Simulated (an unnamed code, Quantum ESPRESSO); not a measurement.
**BN (R3m): modes at Γ and the response to a field**

Wanted: the vibrations of BN (R3m) at Γ, by two programs.

Main program and level: Quantum ESPRESSO 7.5; DFT LDA, scalar-relativistic, plane waves, JTH PAW pseudopotentials.

**Measured values to reproduce.**

“Distinguishing different stackings in layered materials via luminescence spectroscopy” (2023, arxiv:2305.17554) reports for BN, rhombohedral, ABC stacking, by Raman spectroscopy (reference rBN powder): Raman mode (A1 mode, weak, inactive in hBN) 790 cm⁻¹ [weak line, needs long integration times]; Raman mode (dominant high-frequency Raman peak) 1366 cm⁻¹.

This is a report of a sequence of runs, with most program output left out.

### 1. Starting point

Symmetry: R3m, No. 160, trigonal system. The conventional cell has a = 2.502 Å, b = 2.502 Å, c = 10.119 Å, α = 90.00°, β = 90.00°, γ = 120.00°. Nearest to B lie 3 N at 1.44 Å. Nearest to N lie 3 B at 1.44 Å. Farther neighbours and most contacts between anions are not listed.

### 2. A probe with smearing

A cheap run with smearing and empty bands tells whether the crystal has a gap, which decides between fixed occupations and smearing later on.

File probe.in:

```
&control
   calculation = 'scf'
   prefix = 'x'
   outdir = './tmp'
   pseudo_dir = './pseudo'
   tprnfor = .true.
   tstress = .true.
   verbosity = 'high'
/
&system
   ibrav = 0
   nat = 2
   ntyp = 2
   ecutwfc = 50.0
   ecutrho = 250.0
   occupations = 'smearing'
   smearing = 'gaussian'
   degauss = 0.01
/
&electrons
   conv_thr = 1.0d-07
   mixing_beta = 0.7
   electron_maxstep = 100
/
ATOMIC_SPECIES
 B      10.8100  B.upf
 N      14.0070  N.upf
CELL_PARAMETERS angstrom
     1.251121780    0.722335500    3.372934400
    -1.251121780    0.722335500    3.372934400
     0.000000000   -1.444671000    3.372934400
ATOMIC_POSITIONS crystal
 B      0.000328800   0.000328800   0.000328800
 N      0.667238200   0.667238200   0.667238200
K_POINTS automatic
 9 9 9 0 0 0
```

The run is started by

```bash
$ OMP_NUM_THREADS=1 mpirun -n 4 pw.x -nk 4 -in probe.in > probe.out
```

This step gave:

```
volume per atom   : 9.145 Å³
pressure          : -4.759 GPa
gap on the k-mesh : 4.198 eV
```

A gap of 4.2 eV opens on this mesh, so the crystal is taken as an insulator; the start stands at -4.8 GPa.

### 3. Relaxing the cell and atoms

The harmonic expansion starts where the forces on the atoms vanish, and stress shifts the frequencies, so cell and atoms are relaxed with tight thresholds.

File relax.in:

```
&control
   calculation = 'vc-relax'
   prefix = 'x'
   outdir = './tmp'
   pseudo_dir = './pseudo'
   tprnfor = .true.
   tstress = .true.
   forc_conv_thr = 2.0d-05
   etot_conv_thr = 1.0d-07
   nstep = 40
/
&system
   ibrav = 0
   nat = 2
   ntyp = 2
   ecutwfc = 50.0
   ecutrho = 250.0
   occupations = 'fixed'
   nbnd = 6
/
&electrons
   conv_thr = 1.0d-11
   mixing_beta = 0.7
   electron_maxstep = 100
/
&ions
/
&cell
   press_conv_thr = 0.1
/
ATOMIC_SPECIES
 B      10.8100  B.upf
 N      14.0070  N.upf
CELL_PARAMETERS angstrom
     1.251121780    0.722335500    3.372934400
    -1.251121780    0.722335500    3.372934400
     0.000000000   -1.444671000    3.372934400
ATOMIC_POSITIONS crystal
 B      0.000328800   0.000328800   0.000328800
 N      0.667238200   0.667238200   0.667238200
K_POINTS automatic
 9 9 9 0 0 0
```

The run is started by

```bash
$ OMP_NUM_THREADS=1 mpirun -n 4 pw.x -nk 4 -in relax.in > relax.out
```

Step by step:

| step | energy less that of the first step (eV) | largest force (eV/Å) | pressure (GPa) | volume (Å³) |
| --- | --- | --- | --- | --- |
| 1 | 0.0000 | 0.0025 | -4.73 | 18.29 |
| 2 | -0.0014 | 0.0021 | 3.46 | 17.85 |
| 3 | -0.0048 | 0.0002 | -0.40 | 18.01 |
| 4 | -0.0051 | 0.0008 | -0.46 | 17.98 |
| 5 | -0.0054 | 0.0016 | -0.48 | 17.94 |
| 6 | -0.0058 | 0.0022 | -0.46 | 17.87 |
| 7 | -0.0064 | 0.0026 | -0.40 | 17.78 |
| 8 | -0.0071 | 0.0029 | -0.31 | 17.63 |
| 9 | -0.0078 | 0.0032 | -0.15 | 17.41 |
| 10 | -0.0079 | 0.0027 | 0.01 | 17.22 |
| 11 | -0.0079 | 0.0014 | 0.00 | 17.24 |
| 12 | -0.0079 | 0.0006 | 0.00 | 17.24 |
| 13 | -0.0079 | 0.0003 | 0.00 | 17.24 |
| 14 | -0.0066 | 0.0003 | -0.19 | 17.24 |

| conventional cell, symmetrised | before | after | change |
| --- | --- | --- | --- |
| a (Å) | 2.502 | 2.488 | -0.6 % |
| b (Å) | 2.502 | 2.488 | -0.6 % |
| c (Å) | 10.119 | 9.652 | -4.6 % |
| volume (Å³/atom) | 9.14 | 8.62 | -5.7 % |

Final coordinates:

```cif
data_structure
_symmetry_space_group_name_H-M 'P 1'
_symmetry_Int_Tables_number 1
_cell_length_a 3.5233
_cell_length_b 3.5233
_cell_length_c 3.5233
_cell_angle_alpha 41.346
_cell_angle_beta 41.346
_cell_angle_gamma 41.346
_cell_volume 17.24
loop_
_atom_site_label
_atom_site_type_symbol
_atom_site_fract_x
_atom_site_fract_y
_atom_site_fract_z
_atom_site_occupancy
B1 B 0.00026 0.00026 0.00026 1
N2 N 0.66731 0.66731 0.66731 1
```

The last row of the table of steps is pw.x's closing run on a basis chosen anew for the final cell, so its energy can jump.

Numbers from this step:

```
volume per atom   : 8.622 Å³
pressure          : -0.1937 GPa
gap on the k-mesh : 4.159 eV
```

The volume changes by -5.7 % from the cell with which this run began.

### 4. Self-consistent run for the response

The response is built on this ground state, so it is converged far tighter than an energy would need. With a gap, occupations are fixed, which also allows the response to an electric field.

File scf.in:

```
&control
   calculation = 'scf'
   prefix = 'x'
   outdir = './tmp'
   pseudo_dir = './pseudo'
   tprnfor = .true.
   tstress = .true.
/
&system
   ibrav = 0
   nat = 2
   ntyp = 2
   ecutwfc = 50.0
   ecutrho = 250.0
   occupations = 'fixed'
   nbnd = 6
/
&electrons
   conv_thr = 1.0d-12
   mixing_beta = 0.7
   electron_maxstep = 100
/
ATOMIC_SPECIES
 B      10.8100  B.upf
 N      14.0070  N.upf
CELL_PARAMETERS angstrom
     1.243849516    0.718136853    3.217310713
    -1.243849516    0.718136853    3.217310713
     0.000000000   -1.436273706    3.217310713
ATOMIC_POSITIONS crystal
 B      0.000256023   0.000256023   0.000256023
 N      0.667310977   0.667310977   0.667310977
K_POINTS automatic
 9 9 9 0 0 0
```

The run is started by

```bash
$ OMP_NUM_THREADS=1 mpirun -n 4 pw.x -nk 4 -in scf.in > scf.out
```

The cell stands at -0.19 GPa, close enough for phonons.

### 5. Zone-centre response

At q = 0 one unit cell holds all displacements; symmetry groups them into irreducible representations that are solved one by one. The response to a field gives ε∞ and the Born charges, which polar modes need.

File ph.in:

```
phonons
&inputph
   prefix = 'x'
   outdir = './tmp'
   fildyn = 'g.dyn'
   tr2_ph = 1.0d-18
   epsil = .true.
/
0.000000000 0.000000000 0.000000000
```

The run is started by

```bash
$ OMP_NUM_THREADS=1 mpirun -n 4 ph.x -nk 4 -in ph.in > ph.out
```

Numbers from this step:

```yaml
miss_of_the_charge_sum_rule: 0.002260 e
largest_acoustic_frequency_at_the_zone_centre_before_the_sum_rule: -2.11 cm⁻¹
highest_optical_zone_centre_mode_no_lo_to_term: 1389 cm⁻¹
lowest_optical_zone_centre_mode: 757.9 cm⁻¹
mean_high_frequency_dielectric_constant: 4.256
largest_born_charge_in_size_third_of_the_trace: 2.052 e
```

Optical modes; normalised displacements of the dynamical-matrix file. Modes at Γ, with each element's share of the kinetic energy:

| mode | frequency (cm⁻¹) | symmetry | B % | N % |
| --- | --- | --- | --- | --- |
| 1 | 757.9 | A1 | 56 | 44 |
| 2 | 1389.1 | E | 56 | 44 |
| 3 | 1389.1 | E | 56 | 44 |

Displacements in mode 1 (757.9 cm⁻¹), the largest set to 1:
```
B1   0.00  0.00 -1.00
N2   0.00  0.00  0.77
```

Displacements in mode 2 (1389.1 cm⁻¹), the largest set to 1:
```
B1   0.00  1.00  0.00
N2   0.00 -0.77  0.00
```

Born charge (rows field, columns displacement), before the sum rule (e), principal values of the symmetric part by kind of site:

| atom | atoms with these values | low | middle | high | mean |
| --- | --- | --- | --- | --- | --- |
| B1 | 1 | 0.76 | 2.70 | 2.70 | 2.05 |
| N2 | 1 | -2.70 | -2.70 | -0.76 | -2.05 |

In full for N2:

```
-2.70  0.00  0.00
 0.00 -2.70  0.00
 0.00  0.00 -0.76
```

High-frequency dielectric tensor:

```
4.97 0.00 0.00
0.00 4.97 0.00
0.00 0.00 2.84
```

The acoustic modes at Γ come out as far as 2.1 cm⁻¹ from zero, where they should vanish, a small numerical error; the Born charges miss their sum rule by 0.0023 e, which is good.

### 6. Modes with the sum rule

A rigid shift of the crystal must cost nothing, but grids and finite bases break this; the acoustic sum rule is imposed before the matrix is diagonalised again. With Born charges the intensities follow, and the static dielectric tensor.

File dynmat.in:

```
&input
   fildyn = 'g.dyn'
   asr = 'simple'
   lperm = .true.
/
```

The run is started by

```bash
$ dynmat.x -in dynmat.in > dynmat.out
```

This step gave:

```
mean static dielectric constant : 5.588
```

Zone-centre frequencies as printed; negative means imaginary. Modes:

| mode | frequency (cm⁻¹) |
| --- | --- |
| 1 | 0 |
| 2 | 0 |
| 3 | 0 |
| 4 | 757.9 |
| 5 | 1389 |
| 6 | 1389 |

Degenerate modes summed, no LO-TO term. Lines of the infrared spectrum (strongest = 100):

| position (cm⁻¹) | lines merged | label | IR intensity, relative |
| --- | --- | --- | --- |
| 758 | 1 | A1 | 4.0 |
| 1389 | 2 | E | 100 |

Static dielectric tensor (ions relaxed, fixed cell):

```
6.73 0.00 0.00
0.00 6.73 0.00
0.00 0.00 3.31
```

The rule moves no optical mode by more than 0.1 cm⁻¹.

### 7. Sum rules set otherwise: a sum rule for molecules or wires on a crystal

This rule also removes rotations, which suits molecules and not a crystal; it is tried to see the harm.

File dynmat.in:

```
&input
   fildyn = 'g.dyn'
   asr = 'zero-dim'
   lperm = .true.
/
```

The run is started by

```bash
$ dynmat.x -in dynmat.in > dynmat.out
```

The run ended normally, but on settings that are not sound.

The fault: a sum rule for molecules or wires on a crystal; 2 optical modes are projected out to zero frequency, as if they were rotations, and the static dielectric tensor is spoilt.

For a crystal the rule has to be 'simple' or 'crystal'.

Zone-centre frequencies as printed; negative means imaginary. Modes:

| mode | frequency (cm⁻¹) |
| --- | --- |
| 1 | 0 |
| 2 | 0 |
| 3 | 0 |
| 4 | 0 |
| 5 | 0 |
| 6 | 757.9 |

### 8. Sum rules set otherwise (asr no)

Without the rule the raw error of the acoustic modes shows.

File dynmat.in:

```
&input
   fildyn = 'g.dyn'
   asr = 'no'
   lperm = .true.
/
```

The run is started by

```bash
$ dynmat.x -in dynmat.in > dynmat.out
```

Zone-centre frequencies as printed; negative means imaginary. Modes:

| mode | frequency (cm⁻¹) |
| --- | --- |
| 1 | -2.11 |
| 2 | 0.15 |
| 3 | 0.15 |
| 4 | 757.9 |
| 5 | 1389 |
| 6 | 1389 |

Against the first rule no mode moves by more than 2.2 cm⁻¹.

### 9. The LO-TO splitting (1 0 0)

A longitudinal polar mode sets up a macroscopic field that stiffens it; the term hangs on the direction from which q goes to zero.

File dynmat.in:

```
&input
   fildyn = 'g.dyn'
   asr = 'simple'
   q(1) = 1.0
   q(2) = 0.0
   q(3) = 0.0
/
```

The run is started by

```bash
$ dynmat.x -in dynmat.in > dynmat.out
```

Read from the output:

```yaml
highest_mode_moved_by_the_lo_to_term: 1617 cm⁻¹
```

Zone-centre frequencies as printed; negative means imaginary. Modes:

| mode | frequency (cm⁻¹) |
| --- | --- |
| 1 | 0 |
| 2 | 0 |
| 3 | 0 |
| 4 | 757.9 |
| 5 | 1389 |
| 6 | 1617 |

The field moves one mode, from 1389 to 1617 cm⁻¹; the others stay.

### 10. Modes along a direction of q (0 0 1)

File dynmat.in:

```
&input
   fildyn = 'g.dyn'
   asr = 'simple'
   q(1) = 0.0
   q(2) = 0.0
   q(3) = 1.0
/
```

The run is started by

```bash
$ dynmat.x -in dynmat.in > dynmat.out
```

This step gave:

```
highest mode moved by the LO-TO term : 818.2 cm⁻¹
```

Zone-centre frequencies as printed; negative means imaginary. Modes:

| mode | frequency (cm⁻¹) |
| --- | --- |
| 1 | 0 |
| 2 | 0 |
| 3 | 0 |
| 4 | 818.2 |
| 5 | 1389 |
| 6 | 1389 |

The field moves one mode, from 758 to 818 cm⁻¹; the others stay.

### 11. The LO-TO splitting (1 1 1)

File dynmat.in:

```
&input
   fildyn = 'g.dyn'
   asr = 'simple'
   q(1) = 1.0
   q(2) = 1.0
   q(3) = 1.0
/
```

The run is started by

```bash
$ dynmat.x -in dynmat.in > dynmat.out
```

Read from the output:

```yaml
highest_mode_moved_by_the_lo_to_term: 1571 cm⁻¹
```

Zone-centre frequencies as printed; negative means imaginary. Modes:

| mode | frequency (cm⁻¹) |
| --- | --- |
| 1 | 0 |
| 2 | 0 |
| 3 | 0 |
| 4 | 767.8 |
| 5 | 1389 |
| 6 | 1571 |

The field moves 2 modes; the highest of them now lies at 1571 cm⁻¹, where the highest that moved away lay at 1389.

### 12. A second program

The same cell goes through another code, with its own cutoff. The potentials differ. Its k mesh is centred on Γ.

This step: DFT LDA, scalar-relativistic, plane waves, PseudoDojo norm-conserving pseudopotentials (unnamed code).

File input.yaml:

```yaml
crystal:
  lattice:
    - [1.243849516, 0.7181368531, 3.217310713]
    - [-1.243849516, 0.7181368531, 3.217310713]
    - [0.0, -1.4362737057, 3.2173107131]
  atoms:
    - { symbol: B, position: [0.0002560226, 0.0002560226, 0.0002560226] }
    - { symbol: "N", position: [0.6673109774, 0.6673109774, 0.6673109774] }
kpoints:
  mp_grid: { grid: [9, 9, 9] }
hamiltonian:
  xc: lda
  pseudopotentials: { kind: nc, accuracy: standard }
scf:
  occupations: { method: fixed }
output:
  eigenvalues: true
phonons:
  method: dfpt
  dielectric: true
  rigid_motions: translations
```

The run is started by

```bash
$ dft run input.yaml --threads 4 --pin off --max-ram 8192MiB --backend cpu --events-out ev --progress --plain --runs-dir out
```

Elapsed: 20 s, on 4 threads; peak memory 0.6 GiB; 76 s of CPU time.

Numbers from this step:

```yaml
gap_on_the_k_mesh: 4.193 eV
sum_rule_residual_before_enforcement: 1.61e-4 eV/Å²
miss_of_the_charge_sum_rule: 2.29e-4 e
estimated_error_of_the_dielectric_tensor: 0.01258
estimated_error_of_the_born_charges: 0.009437 e
highest_optical_zone_centre_mode_no_lo_to_term: 1390 cm⁻¹
lowest_optical_zone_centre_mode: 762.4 cm⁻¹
mean_high_frequency_dielectric_constant: 4.212
largest_born_charge_in_size_third_of_the_trace: 2.045 e
mean_static_dielectric_constant: 5.532
highest_mode_moved_by_the_lo_to_term: 1618 cm⁻¹
```

Transverse modes. Lines of the infrared spectrum (strongest = 100):

| position (cm⁻¹) | label | IR intensity ((D/Å)²/amu), degenerate modes summed, relative |
| --- | --- | --- |
| 762 | A1 | 4.1 |
| 1390 | E | 100 |

### 13. Side by side: QE JTH and the unnamed code, PseudoDojo

Worked out from the results:

```yaml
root_mean_square_difference: 2.79 cm⁻¹
largest_difference: 4.52 cm⁻¹
```

Frequencies side by side, by row:

| q (reciprocal lattice) | mode | QE JTH (cm⁻¹) | unnamed code, PseudoDojo (cm⁻¹) |
| --- | --- | --- | --- |
| 0 0 0 | 1 | 0 | 0 |
| 0 0 0 | 2 | 0 | 0 |
| 0 0 0 | 3 | 0 | 0 |
| 0 0 0 | 4 | 757.9 | 762.4 |
| 0 0 0 | 5 | 1389 | 1390 |
| 0 0 0 | 6 | 1389 | 1390 |

The two runs side by side. Further quantities:

| quantity | QE JTH | unnamed code, PseudoDojo |
| --- | --- | --- |
| mean ε∞ | 4.256 | 4.212 |
| largest Born charge in size (e; the first before, the second after the charge sum rule) | 2.052 | 2.045 |

At the zone centre the largest difference (acoustic modes at Γ apart) is 0.3 % of the highest mode.

### 14. Outcome

```yaml
space_group_after_relaxation: R3m
volume_per_atom: 8.62 Å³
gap_on_the_k_mesh: 4.16 eV
highest_optical_zone_centre_mode_no_lo_to_term: 1389 cm⁻¹
lowest_optical_zone_centre_mode: 757.9 cm⁻¹
highest_mode_moved_by_the_lo_to_term: 1617 cm⁻¹
mean_high_frequency_dielectric_constant: 4.26
largest_born_charge_in_size_third_of_the_trace: 2.05 e
mean_static_dielectric_constant: 5.59
imaginary_optical_modes_at_the_zone_centre_no_q_mesh_in_this_session: none
largest_difference_from_dft_pseudodojo: 4.52 cm⁻¹
```

**Reading.** At the LDA level the optical modes of BN (R3m) at the zone centre (no LO-TO term) run from 758 to 1389 cm⁻¹. Along the directions run, the highest mode that the macroscopic field moves lies at 1617 cm⁻¹. Lattice motion raises the mean dielectric constant from 4.256 to 5.588. QE JTH and the unnamed code, PseudoDojo differ by 2.8 cm⁻¹ in the root mean square and by 4.5 cm⁻¹ at most, 0.3 % of the highest mode compared (acoustic modes at Γ left out); the two use different potentials, and the cell was not relaxed for the second set. These are harmonic frequencies at zero temperature: anharmonic shifts and linewidths and thermal expansion are left out. The structure comes from a database and need not be the phase that is stable at ambient conditions.

Comparison with the measured values:

| quantity | measured | LDA JTH, Quantum ESPRESSO | LDA PseudoDojo norm-conserving |
| --- | --- | --- | --- |
| Raman mode, A1 mode, weak, inactive in … (cm⁻¹) | 790 | 758 (-4.1 %) | 762 (-3.5 %) |
| Raman mode, dominant high-frequency … (cm⁻¹) | 1366 | - | 1390 (+1.8 %) |

Measured values from arxiv:2305.17554 (2023).

**Verdict.** The Raman mode is off by -4.1 % at LDA JTH, Quantum ESPRESSO: fair agreement. The Raman mode is off by +1.8 %: good agreement. The grades are ours: good and fair within 3 and 7 % for the Raman mode. Zero-point motion and thermal expansion are not in the computed Raman mode.

[Host names and launcher messages were left out of these logs when they were recorded.]

[Logs are printed without paths, hosts, clocks, repeated set-up lines and the standing remarks that a program may print on its own settings, such as how far it seeks lower states.]

[Hosts, paths, dates, database ids (printed as entryN), source tags and the programs' standing remarks are cut or masked in the printed files.]
